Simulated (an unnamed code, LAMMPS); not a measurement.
**Site preference of F in place of O in glassy 29BaO-71TiO2 (mol %) (65 atoms)**

Aim: make F in place of O at several sites of glassy 29BaO-71TiO2 (mol %) (65 atoms), relax each, and compare their energies.

Main program and level: unnamed code; Kohn-Sham DFT, PBE, PAW (set soft_1), plane waves.

## Step 1: The starting structure

The cell holds 65 atoms: 7 Ba, 17 Ti and 41 O. Cell: a = 9.834 Å, b = 9.834 Å, c = 9.834 Å, α = 90.0°, β = 90.0°, γ = 90.0°. 65 atoms (7 Ba, 17 Ti, 41 O) placed at random at 4.42 g/cm³, melted at 4000 K for 10 ps at fixed volume with the Morse and Coulomb pair potential with partial charges (Pedone, Malavasi, Menziani, Cormack and Segre, J. Phys. Chem. B 110, 11780 (2006)). Quenched from 4000 K to 300 K at 10 K/ps and fixed volume, held 10 ps at zero pressure, then minimised at fixed cell.

Limits known from the start: The quench rate of 10 K/ps is many orders above laboratory rates, so the cell is likely richer in defects and strain than a real sample. The starting topology of bonds comes from the classical model, and needn't be the one that DFT or experiment would give. The Brillouin zone is sampled at Γ only, in a cell whose shortest periodic width is 10 Å. Spin–orbit coupling is left out, which matters for the levels of the heavy elements.

## Step 2: Single point at the start

The forces at the start show how far the geometry lies from a minimum of this functional.

input.yaml reads:

```yaml
crystal:
  lattice:
    - [9.83355, 0.0, 0.0]
    - [0.0, 9.83355, 0.0]
    - [0.0, 0.0, 9.83355]
  atoms:
    - { symbol: Ba, position: [0.96473, 0.66948, 0.57362] }
    - { symbol: Ba, position: [0.33686, 0.66266, 0.11551] }
    - { symbol: Ba, position: [0.4686, 0.21545, 0.66589] }
    - { symbol: Ba, position: [0.00648, 0.18697, 0.68254] }
    - { symbol: Ba, position: [0.1386, 0.24847, 0.3756] }
    - { symbol: Ba, position: [0.72333, 0.77646, 0.1408] }
    - { symbol: Ba, position: [0.64071, 0.16055, 0.0811] }
    - { symbol: Ti, position: [0.27889, 0.27202, 0.00229] }
    - { symbol: Ti, position: [0.61991, 0.65003, 0.49202] }
    - { symbol: Ti, position: [0.4589, 0.34924, 0.28528] }
    - { symbol: Ti, position: [0.07575, 0.86482, 0.86575] }
    - { symbol: Ti, position: [0.42188, 0.93618, 0.93407] }
    - { symbol: Ti, position: [0.42773, 0.9855, 0.30091] }
    - { symbol: Ti, position: [0.30262, 0.56317, 0.49058] }
    - { symbol: Ti, position: [0.79739, 0.3549, 0.36306] }
    - { symbol: Ti, position: [0.96997, 0.1492, 0.05839] }
    - { symbol: Ti, position: [0.83109, 0.44738, 0.91761] }
    - { symbol: Ti, position: [0.78193, 0.00161, 0.45028] }
    - { symbol: Ti, position: [0.03269, 0.54563, 0.19659] }
    - { symbol: Ti, position: [0.16294, 0.50186, 0.81185] }
    - { symbol: Ti, position: [0.72542, 0.87725, 0.77541] }
    - { symbol: Ti, position: [0.28232, 0.91426, 0.59197] }
    - { symbol: Ti, position: [0.05944, 0.90118, 0.26978] }
    - { symbol: Ti, position: [0.52235, 0.60261, 0.79571] }
    - { symbol: O, position: [0.12074, 0.6796, 0.84498] }
    - { symbol: O, position: [0.39256, 0.3677, 0.11608] }
    - { symbol: O, position: [0.03348, 0.72837, 0.22279] }
    - { symbol: O, position: [0.41931, 0.16863, 0.29097] }
    - { symbol: O, position: [0.65693, 0.01789, 0.3199] }
    - { symbol: O, position: [0.5168, 0.7373, 0.92265] }
    - { symbol: O, position: [0.3926, 0.13506, 0.94762] }
    - { symbol: O, position: [0.86359, 0.53665, 0.07447] }
    - { symbol: O, position: [0.95923, 0.46772, 0.79218] }
    - { symbol: O, position: [0.72032, 0.49142, 0.49131] }
    - { symbol: O, position: [0.94262, 0.46642, 0.33769] }
    - { symbol: O, position: [0.74065, 0.77786, 0.43327] }
    - { symbol: O, position: [0.3917, 0.39556, 0.4441] }
    - { symbol: O, position: [0.14362, 0.20272, 0.10304] }
    - { symbol: O, position: [0.62634, 0.97832, 0.88764] }
    - { symbol: O, position: [0.36104, 0.52458, 0.8455] }
    - { symbol: O, position: [0.24846, 0.74162, 0.51278] }
    - { symbol: O, position: [0.65892, 0.48243, 0.85778] }
    - { symbol: O, position: [0.81297, 0.2051, 0.47257] }
    - { symbol: O, position: [0.3894, 0.91875, 0.74701] }
    - { symbol: O, position: [0.20403, 0.5344, 0.32343] }
    - { symbol: O, position: [0.46954, 0.59716, 0.60745] }
    - { symbol: O, position: [0.23294, 0.94602, 0.28694] }
    - { symbol: O, position: [0.66737, 0.71995, 0.69639] }
    - { symbol: O, position: [0.85597, 0.26622, 0.95095] }
    - { symbol: O, position: [0.63778, 0.35604, 0.27149] }
    - { symbol: O, position: [0.46662, 0.9252, 0.12943] }
    - { symbol: O, position: [0.19893, 0.317, 0.84622] }
    - { symbol: O, position: [0.50857, 0.63414, 0.3421] }
    - { symbol: O, position: [0.18588, 0.49242, 0.61969] }
    - { symbol: O, position: [0.9498, 0.98342, 0.14857] }
    - { symbol: O, position: [0.23695, 0.88578, 0.97045] }
    - { symbol: O, position: [0.1128, 0.89963, 0.68744] }
    - { symbol: O, position: [0.12847, 0.48293, 0.05393] }
    - { symbol: O, position: [0.75717, 0.98367, 0.63181] }
    - { symbol: O, position: [0.87841, 0.82237, 0.85709] }
    - { symbol: O, position: [0.9603, 0.95836, 0.4133] }
    - { symbol: O, position: [0.01947, 0.04643, 0.9077] }
    - { symbol: O, position: [0.24514, 0.09564, 0.56048] }
    - { symbol: O, position: [0.44015, 0.92708, 0.47188] }
    - { symbol: O, position: [0.88993, 0.23896, 0.21305] }
kpoints:
  mp_grid: { grid: [1, 1, 1] }
hamiltonian:
  xc: pbe
  pseudopotentials: { kind: paw, paw: { folder: soft_1 } }
scf:
  occupations: { method: fixed }
output:
  forces: true
```

On the command line:

```
dft run input.yaml --threads 4 --pin off --max-ram 8192MiB --backend cpu --events-out ev --progress --plain --runs-dir out
```

Numbers of over 12 decimals in the logs are rounded to 6 here.

The program printed:

```text
Engine: dft, aarch64-unknown-linux-gnu
Pseudopotentials: kind: paw
Pseudopotential: Ba, paw, valence charge 10, recommended cutoff 420 eV (normal), soft_1/Ba.paw
Pseudopotential: Ti, paw, valence charge 12, recommended cutoff 420 eV (normal), soft_1/Ti.paw
Pseudopotential: O, paw, valence charge 6, recommended cutoff 420 eV (normal), soft_1/O.paw
[... 5 lines on functional and potentials left out ...]
Crystal: 65 atoms, lattice volume = 950.892 Å³
Basis set: ecut = 420 eV, 18805 PW (Γ), exchange–correlation on 144×144×144 points (8 copies of the dense FFT grid, shifted against one another)
Bands: 325, of which v1, the nominal top of the filled ones, is band 260 counted from 1 (259 counted from 0)
Symmetry: 1 space group operations
Space group: P1 (ITA 1), of the structure as read, at distance tolerance 9.8e-5 Å
k-points: 1
[... 7 lines on functional and potentials left out ...]
Initial density: superposition of atomic densities (chi_scale 0.1, normalization cell, long waves kept (reshape's long-wave potential 0.34 eV rms))
Initial wavefunctions: pseudopotential atomic-orbital guess
Functional: x = pbe(κ = 0.804, μ = 0.219515), c = pbe(β = 0.066725)
SCF iter   1: F=—  HF=-107505.897376 eV  |F-HF|=—  |Δ(HF+E_count)|=         —  Δρ=4.95e-2  dr2=3.78e1  ethr=3.10e-3  ⟨swp⟩=9.0  Hψ=1301  notcnv=0  defer=60
preconditioner: auto → Resta (q_TF=auto, 2.467 Å⁻¹)  ε∞=5.6  [insulator: Δε(μ)=1.874 eV  Ē_g=10.857 eV  n_scr=250 (ndim 8)  ℏωp=23.2 eV  f_vac=0.005  ε∞_Penn≈5.6]
SCF iter   2: F=—  HF=-107500.567105 eV  |F-HF|=—  |Δ(HF+E_count)|=    5.33e0  Δρ=3.01e-2  dr2=1.23e1  ethr=3.10e-3  ⟨swp⟩=3.0  Hψ=493  notcnv=0  defer=63
SCF iter   3: F=—  HF=-107499.233989 eV  |F-HF|=—  |Δ(HF+E_count)|=    1.33e0  Δρ=2.61e-2  dr2=8.51e0  ethr=2.37e-3  ⟨swp⟩=5.0  Hψ=819  notcnv=0  defer=62
SCF iter   4: F=—  HF=-107497.929594 eV  |F-HF|=—  |Δ(HF+E_count)|=    1.30e0  Δρ=6.96e-3  dr2=5.73e-1  ethr=1.64e-3  ⟨swp⟩=5.0  Hψ=784  notcnv=0  defer=60
SCF iter   5: F=—  HF=-107497.981607 eV  |F-HF|=—  |Δ(HF+E_count)|=   5.20e-2  Δρ=4.39e-3  dr2=2.01e-1  ethr=1.10e-4  ⟨swp⟩=4.0  Hψ=572  notcnv=0  defer=63
SCF iter   6: F=—  HF=-107498.021390 eV  |F-HF|=—  |Δ(HF+E_count)|=   3.98e-2  Δρ=1.77e-3  dr2=3.48e-2  ethr=3.86e-5  ⟨swp⟩=3.0  Hψ=491  notcnv=0  defer=63
SCF iter   7: F=—  HF=-107498.035223 eV  |F-HF|=—  |Δ(HF+E_count)|=   1.38e-2  Δρ=7.96e-4  dr2=7.42e-3  ethr=6.69e-6  ⟨swp⟩=3.0  Hψ=482  notcnv=0  defer=63
SCF iter   8: F=—  HF=-107498.039604 eV  |F-HF|=—  |Δ(HF+E_count)|=   4.38e-3  Δρ=4.96e-4  dr2=2.65e-3  ethr=1.43e-6  ⟨swp⟩=2.0  Hψ=450  notcnv=0  defer=63
SCF iter   9: F=—  HF=-107498.040742 eV  |F-HF|=—  |Δ(HF+E_count)|=   1.14e-3  Δρ=1.52e-4  dr2=3.47e-4  ethr=5.10e-7  ⟨swp⟩=2.0  Hψ=418  notcnv=0  defer=63
SCF iter  10: F=—  HF=-107498.041050 eV  |F-HF|=—  |Δ(HF+E_count)|=   3.08e-4  Δρ=9.77e-5  dr2=1.23e-4  ethr=6.68e-8  ⟨swp⟩=2.0  Hψ=421  notcnv=0  defer=62
SCF iter  11: F=—  HF=-107498.041095 eV  |F-HF|=—  |Δ(HF+E_count)|=   4.43e-5  Δρ=6.02e-5  dr2=4.31e-5  ethr=2.36e-8  ⟨swp⟩=2.0  Hψ=423  notcnv=0  defer=61
SCF iter  12: F=—  HF=-107498.042894 eV  |F-HF|=—  |Δ(HF+E_count)|=   1.80e-3  Δρ=2.69e-5  dr2=9.10e-6  ethr=8.29e-9  ⟨swp⟩=2.0  Hψ=568  notcnv=0  defer=61
SCF iter  13: F=—  HF=-107498.042897 eV  |F-HF|=—  |Δ(HF+E_count)|=   3.35e-6  Δρ=1.83e-5  dr2=3.79e-6  ethr=1.75e-9  ⟨swp⟩=2.0  Hψ=450  notcnv=0  defer=61
SCF iter  14: F=—  HF=-107498.042898 eV  |F-HF|=—  |Δ(HF+E_count)|=   3.92e-7  Δρ=7.04e-6  dr2=6.19e-7  ethr=7.28e-10  ⟨swp⟩=2.0  Hψ=416  notcnv=0  defer=61
SCF iter  15: F=—  HF=-107498.042898 eV  |F-HF|=—  |Δ(HF+E_count)|=   4.79e-7  Δρ=4.54e-6  dr2=2.53e-7  ethr=1.19e-10  ⟨swp⟩=2.0  Hψ=416  notcnv=0  defer=61
SCF iter  16: F=—  HF=-107498.042898 eV  |F-HF|=—  |Δ(HF+E_count)|=   1.39e-7  Δρ=3.32e-6  dr2=1.16e-7  ethr=4.86e-11  ⟨swp⟩=2.0  Hψ=478  notcnv=0  defer=61
SCF iter  17: F=-107498.042898 eV  HF=-107498.042898 eV  |F-HF|=6.98e-10  |Δ(HF+E_count)|=   1.96e-8  Δρ=1.48e-6  dr2=2.46e-8  ethr=1.92e-11  ⟨swp⟩=4.0  Hψ=916  notcnv=0
SCF 1 converged in 17 iterations: F = -107498.042898 eV  dr2 = 2.46e-8
  greatest PAW one-centre occupation: 0.999 electrons in one spin orbital (limit 2), on the Ti atom at site 11 (counted from 0), in its partial waves of l = 0
SCF converged after 17 iterations
Free energy (F): -107498.042898 eV
Harris-Foulkes:  -107498.042898 eV  (|F-HF|=6.98e-10)
Internal energy: -107498.042898 eV  (E = F + TS)
E sigma→0 (E₀):  -107498.042898 eV
Fermi energy:    6.957369 eV
--- Per-component energies (eV) ---
  E_band       = -4342.953973
  E_kinetic    = 12790.607118
  E_local      = -43032.612959  (includes V_loc(G=0)·N_el)
  E_nonlocal   = 3787.899380
  E_hartree    = 17115.992280
  E_xc         = -6317.571698
  E_vxc        = -7139.807365  (∫ρ·V_xc dr)
  E_paw        = -60726.490778  (= ΣΔE_a)
  E_vpaw       = -4981.048222  (= ΣTr[D̂ρ^β])
  E_aug_tail   = 0.029965  (compensation charges beyond the density's cutoff)
  E_ewald      = -31115.896206
  E_smearing   = -0.000000  (= −TS)
  E_closure    = 0.000000  (closes the sum)
  Σ components = -107498.042898   (vs F -107498.042898, Δ=0.00e0)
--- Forces (eV/Å), atoms counted from 1 ---
  atom   1  Ba    -0.21182454     0.08726160     0.06091345
  atom   2  Ba    -0.18191099    -0.38224809    -0.02538024
  atom   3  Ba    -0.58757616    -0.34548163    -0.19393597
  atom   4  Ba    -0.12998798    -0.70634959     1.52677284
  atom   5  Ba     0.27765229     0.06343199    -1.12363299
  atom   6  Ba     0.08877902    -0.31363801     0.30366381
  atom   7  Ba    -0.02259547     0.23341366     0.20555635
  atom   8  Ti    -0.50112911    -0.12148138     0.24523034
  atom   9  Ti    -0.19387540    -0.52528901    -0.91812384
  atom  10  Ti     0.17164989     0.73209028     0.45516209
  atom  11  Ti     0.29648199     0.37588048    -0.88430074
  atom  12  Ti    -1.14896399    -0.57600743    -0.99488300
  atom  13  Ti    -0.25269816    -0.18487114     1.36931110
  atom  14  Ti     0.07194123     1.78040924    -0.70378116
[...]
atom  64  O      0.52516724    -0.12256426    -0.05155700
  atom  65  O     -0.26519404    -0.02490174     0.17074783
  max |Σ_I F_I| component: 3.77e-5 eV/Å
```

Run time: 12 s. Hardware: 4 threads of Arm Neoverse V2, shared host; peak memory 1.3 GiB.

The r.m.s. force at the start is 0.66 eV/Å.

## Step 3: Relaxation

The atoms are relaxed in the fixed cell, aiming at the force tolerance of the input.

input.yaml reads:

```yaml
crystal:
  lattice:
    - [9.83355, 0.0, 0.0]
    - [0.0, 9.83355, 0.0]
    - [0.0, 0.0, 9.83355]
  atoms:
    [... the 65 atom lines of step 2 ...]
kpoints:
  mp_grid: { grid: [1, 1, 1] }
hamiltonian:
  xc: pbe
  pseudopotentials: { kind: paw, paw: { folder: soft_1 } }
scf:
  occupations: { method: fixed }
output:
  forces: true
relax:
  f_tol: 0.05
  max_steps: 120
```

The program printed:

```text
[...]
Crystal: 65 atoms, lattice volume = 950.892 Å³
Basis set: ecut = 420 eV, 18805 PW (Γ), exchange–correlation on 144×144×144 points (8 copies of the dense FFT grid, shifted against one another)
Bands: 325, of which v1, the nominal top of the filled ones, is band 260 counted from 1 (259 counted from 0)
Symmetry: 1 space group operations
[...]
k-points: 1
[...]
SCF iter   1: F=—  HF=-107505.897346 eV  |F-HF|=—  |Δ(HF+E_count)|=         —  Δρ=4.95e-2  dr2=3.78e1  ethr=3.10e-3  ⟨swp⟩=9.0  Hψ=1301  notcnv=0  defer=60
[...]
SCF iter  11: F=-107498.042875 eV  HF=-107498.042875 eV  |F-HF|=1.21e-7  |Δ(HF+E_count)|=   4.84e-5  Δρ=6.03e-5  dr2=4.31e-5  ethr=1.20e-8  ⟨swp⟩=2.0  Hψ=1012  notcnv=0
SCF 1 converged in 11 iterations: F = -107498.042875 eV  dr2 = 4.31e-5
[...]
relax step   1: F+E_penalty+E_count = -107498.04287512 eV  Δ(F+E_penalty+E_count) = +0.000e0 eV  max|allowed force component| = 1.781e0 eV/Å  Δτ_max = 0.0000 Å  (11 SCF iters, dr2 threshold 6.25e-5 eV, accepted)
[...]
relax step   2: F+E_penalty+E_count = -107499.84532695 eV  Δ(F+E_penalty+E_count) = -1.802e0 eV  max|allowed force component| = 1.136e0 eV/Å  Δτ_max = 0.1969 Å  (8 SCF iters, dr2 threshold 1.00e-4 eV, accepted)
[...]
relax step   3: F+E_penalty+E_count = -107500.58293617 eV  Δ(F+E_penalty+E_count) = -7.376e-1 eV  max|allowed force component| = 7.242e-1 eV/Å  Δτ_max = 0.1542 Å  (8 SCF iters, dr2 threshold 8.06e-5 eV, accepted)
relax step   4: F+E_penalty+E_count = -107500.88911401 eV  Δ(F+E_penalty+E_count) = -3.062e-1 eV  max|allowed force component| = 8.083e-1 eV/Å  Δτ_max = 0.2000 Å  (7 SCF iters, dr2 threshold 1.00e-4 eV, accepted)
relax step   5: F+E_penalty+E_count = -107501.21212039 eV  Δ(F+E_penalty+E_count) = -3.230e-1 eV  max|allowed force component| = 8.672e-1 eV/Å  Δτ_max = 0.1963 Å  (8 SCF iters, dr2 threshold 1.00e-4 eV, accepted)
relax step   6: F+E_penalty+E_count = -107501.48220816 eV  Δ(F+E_penalty+E_count) = -2.701e-1 eV  max|allowed force component| = 3.988e-1 eV/Å  Δτ_max = 0.2000 Å  (8 SCF iters, dr2 threshold 1.00e-4 eV, accepted)
relax step   7: F+E_penalty+E_count = -107501.61733051 eV  Δ(F+E_penalty+E_count) = -1.351e-1 eV  max|allowed force component| = 3.597e-1 eV/Å  Δτ_max = 0.1034 Å  (8 SCF iters, dr2 threshold 3.36e-5 eV, accepted)
relax step   8: F+E_penalty+E_count = -107501.69435488 eV  Δ(F+E_penalty+E_count) = -7.702e-2 eV  max|allowed force component| = 3.213e-1 eV/Å  Δτ_max = 0.0725 Å  (7 SCF iters, dr2 threshold 2.74e-5 eV, accepted)
relax step   9: F+E_penalty+E_count = -107501.77930936 eV  Δ(F+E_penalty+E_count) = -8.495e-2 eV  max|allowed force component| = 5.804e-1 eV/Å  Δτ_max = 0.2000 Å  (8 SCF iters, dr2 threshold 8.24e-5 eV, accepted)
relax step  10: F+E_penalty+E_count = -107501.84047504 eV  Δ(F+E_penalty+E_count) = -6.117e-2 eV  max|allowed force component| = 3.942e-1 eV/Å  Δτ_max = 0.0561 Å  (6 SCF iters, dr2 threshold 1.00e-4 eV, accepted)
relax step  11: F+E_penalty+E_count = -107501.87123165 eV  Δ(F+E_penalty+E_count) = -3.076e-2 eV  max|allowed force component| = 1.266e-1 eV/Å  Δτ_max = 0.0330 Å  (6 SCF iters, dr2 threshold 7.17e-5 eV, accepted)
relax step  12: F+E_penalty+E_count = -107501.89271477 eV  Δ(F+E_penalty+E_count) = -2.148e-2 eV  max|allowed force component| = 1.390e-1 eV/Å  Δτ_max = 0.0489 Å  (10 SCF iters, accepted)
relax step  13: F+E_penalty+E_count = -107501.91913681 eV  Δ(F+E_penalty+E_count) = -2.642e-2 eV  max|allowed force component| = 2.928e-1 eV/Å  Δτ_max = 0.1217 Å  (12 SCF iters, accepted)
relax step  14: F+E_penalty+E_count = -107501.93835830 eV  Δ(F+E_penalty+E_count) = -1.922e-2 eV  max|allowed force component| = 1.840e-1 eV/Å  Δτ_max = 0.0201 Å  (5 SCF iters, dr2 threshold 8.57e-5 eV, accepted)
relax step  15: F+E_penalty+E_count = -107501.89478801 eV  Δ(F+E_penalty+E_count) = +4.357e-2 eV  max|allowed force component| = 4.554e-1 eV/Å  Δτ_max = 0.2000 Å  (9 SCF iters, dr2 threshold 1.34e-5 eV, rejected (line search))
relax step  16: F+E_penalty+E_count = -107501.97085507 eV  Δ(F+E_penalty+E_count) = -3.250e-2 eV  max|allowed force component| = 2.010e-1 eV/Å  Δτ_max = 0.0967 Å  (12 SCF iters, accepted)
relax step  17: F+E_penalty+E_count = -107501.97570064 eV  Δ(F+E_penalty+E_count) = -4.846e-3 eV  max|allowed force component| = 1.166e-1 eV/Å  Δτ_max = 0.1000 Å  (8 SCF iters, dr2 threshold 1.59e-5 eV, accepted)
relax step  18: F+E_penalty+E_count = -107501.98567523 eV  Δ(F+E_penalty+E_count) = -9.975e-3 eV  max|allowed force component| = 7.930e-2 eV/Å  Δτ_max = 0.0398 Å  (7 SCF iters, dr2 threshold 4.58e-6 eV, accepted)
relax step  19: F+E_penalty+E_count = -107501.99007296 eV  Δ(F+E_penalty+E_count) = -4.398e-3 eV  max|allowed force component| = 1.233e-1 eV/Å  Δτ_max = 0.1478 Å  (12 SCF iters, accepted)
relax step  20: F+E_penalty+E_count = -107502.00132522 eV  Δ(F+E_penalty+E_count) = -1.125e-2 eV  max|allowed force component| = 9.517e-2 eV/Å  Δτ_max = 0.0832 Å  (7 SCF iters, dr2 threshold 7.03e-6 eV, accepted)
relax step  21: F+E_penalty+E_count = -107502.01117777 eV  Δ(F+E_penalty+E_count) = -9.853e-3 eV  max|allowed force component| = 8.906e-2 eV/Å  Δτ_max = 0.1553 Å  (9 SCF iters, dr2 threshold 5.40e-6 eV, accepted)
relax step  22: F+E_penalty+E_count = -107502.01875776 eV  Δ(F+E_penalty+E_count) = -7.580e-3 eV  max|allowed force component| = 5.295e-2 eV/Å  Δτ_max = 0.0641 Å  (7 SCF iters, dr2 threshold 4.73e-6 eV, accepted)
relax step  23: F+E_penalty+E_count = -107502.02626653 eV  Δ(F+E_penalty+E_count) = -7.509e-3 eV  max|allowed force component| = 6.017e-2 eV/Å  Δτ_max = 0.0773 Å  (10 SCF iters, accepted)
relax step  24: F+E_penalty+E_count = -107501.97296719 eV  Δ(F+E_penalty+E_count) = +5.330e-2 eV  max|allowed force component| = 3.584e-1 eV/Å  Δτ_max = 0.2000 Å  (12 SCF iters, rejected (line search))
relax step  25: F+E_penalty+E_count = -107502.03475743 eV  Δ(F+E_penalty+E_count) = -8.491e-3 eV  max|allowed force component| = 7.641e-2 eV/Å  Δτ_max = 0.0699 Å  (12 SCF iters, accepted)
relax step  26: F+E_penalty+E_count = -107502.03173256 eV  Δ(F+E_penalty+E_count) = +3.025e-3 eV  max|allowed force component| = 1.105e-1 eV/Å  Δτ_max = 0.0978 Å  (8 SCF iters, dr2 threshold 5.84e-6 eV, rejected (line search))
relax step  27: F+E_penalty+E_count = -107502.03678103 eV  Δ(F+E_penalty+E_count) = -2.024e-3 eV  max|allowed force component| = 6.209e-2 eV/Å  Δτ_max = 0.0489 Å  (10 SCF iters, accepted)
relax step  28: F+E_penalty+E_count = -107502.04011354 eV  Δ(F+E_penalty+E_count) = -3.333e-3 eV  max|allowed force component| = 3.635e-2 eV/Å  Δτ_max = 0.0227 Å  (7 SCF iters, dr2 threshold 2.55e-6 eV, accepted)
[...]
relax step  29: F+E_penalty+E_count = -107502.04011420 eV  Δ(F+E_penalty+E_count) = -6.545e-7 eV  max|allowed force component| = 3.635e-2 eV/Å  Δτ_max = 0.0000 Å  (5 SCF iters, accepted)
SCF converged after 5 iterations
Free energy (F): -107502.040114 eV
[...]
Internal energy: -107502.040114 eV  (E = F + TS)
E sigma→0 (E₀):  -107502.040114 eV
Fermi energy:    6.602073 eV
[...]
--- Forces (eV/Å), atoms counted from 1 ---
  atom   1  Ba    -0.00868170     0.00571711    -0.00563222
  atom   2  Ba    -0.00511786    -0.01346256    -0.00756721
  atom   3  Ba     0.00107743     0.01972915     0.00467764
  atom   4  Ba    -0.01145095     0.00165461    -0.00452329
  atom   5  Ba    -0.00895737     0.01462086    -0.01363107
  atom   6  Ba     0.01026031    -0.00835934     0.00145138
  atom   7  Ba     0.00117649    -0.00502258    -0.01557513
  atom   8  Ti     0.02049629    -0.00277831    -0.00195010
  atom   9  Ti     0.01165023    -0.01269160     0.01341403
  atom  10  Ti     0.02792232    -0.00722166    -0.01155992
  atom  11  Ti    -0.00679801    -0.01185088    -0.01670737
  atom  12  Ti     0.00635437     0.03634826    -0.02124200
  atom  13  Ti     0.00914134     0.02309428    -0.02557454
  atom  14  Ti    -0.00175281     0.01912177     0.03219513
[...]
atom  64  O      0.00191876    -0.00614922     0.02715356
  atom  65  O      0.01286614     0.00742088     0.01329521
  max |Σ_I F_I| component: 5.47e-5 eV/Å
--- Relaxed structure (29 steps of the walk, 26 accepted, 0 SCFs on fresh bases) ---
  F+E_penalty+E_count = -107502.04011420 eV   max|allowed force component| = 3.635e-2 eV/Å
  atoms:
    - { symbol: Ba, position: [0.959960, 0.670920, 0.580819] }
    - { symbol: Ba, position: [0.331796, 0.665361, 0.110067] }
    - { symbol: Ba, position: [0.503272, 0.173494, 0.642291] }
    - { symbol: Ba, position: [-0.000857841, 0.176609, 0.704686] }
[...]
- { symbol: O, position: [0.866804, 0.227313, 0.208791] }
```

The job ended after 2.9 min (4 threads; peak memory 1.2 GiB).

The relaxation converged after 29 steps, 4.00 eV below its start, with a largest force component of 0.036 eV/Å.

[end of part 1 of 3]

[Logs are printed without paths, hosts, clocks, repeated set-up lines and the standing remarks that a program may print on its own settings, such as how far it seeks lower states.]

[Hosts, paths, dates, database ids (printed as entryN), source tags and the programs' standing remarks are cut or masked in the printed files.]
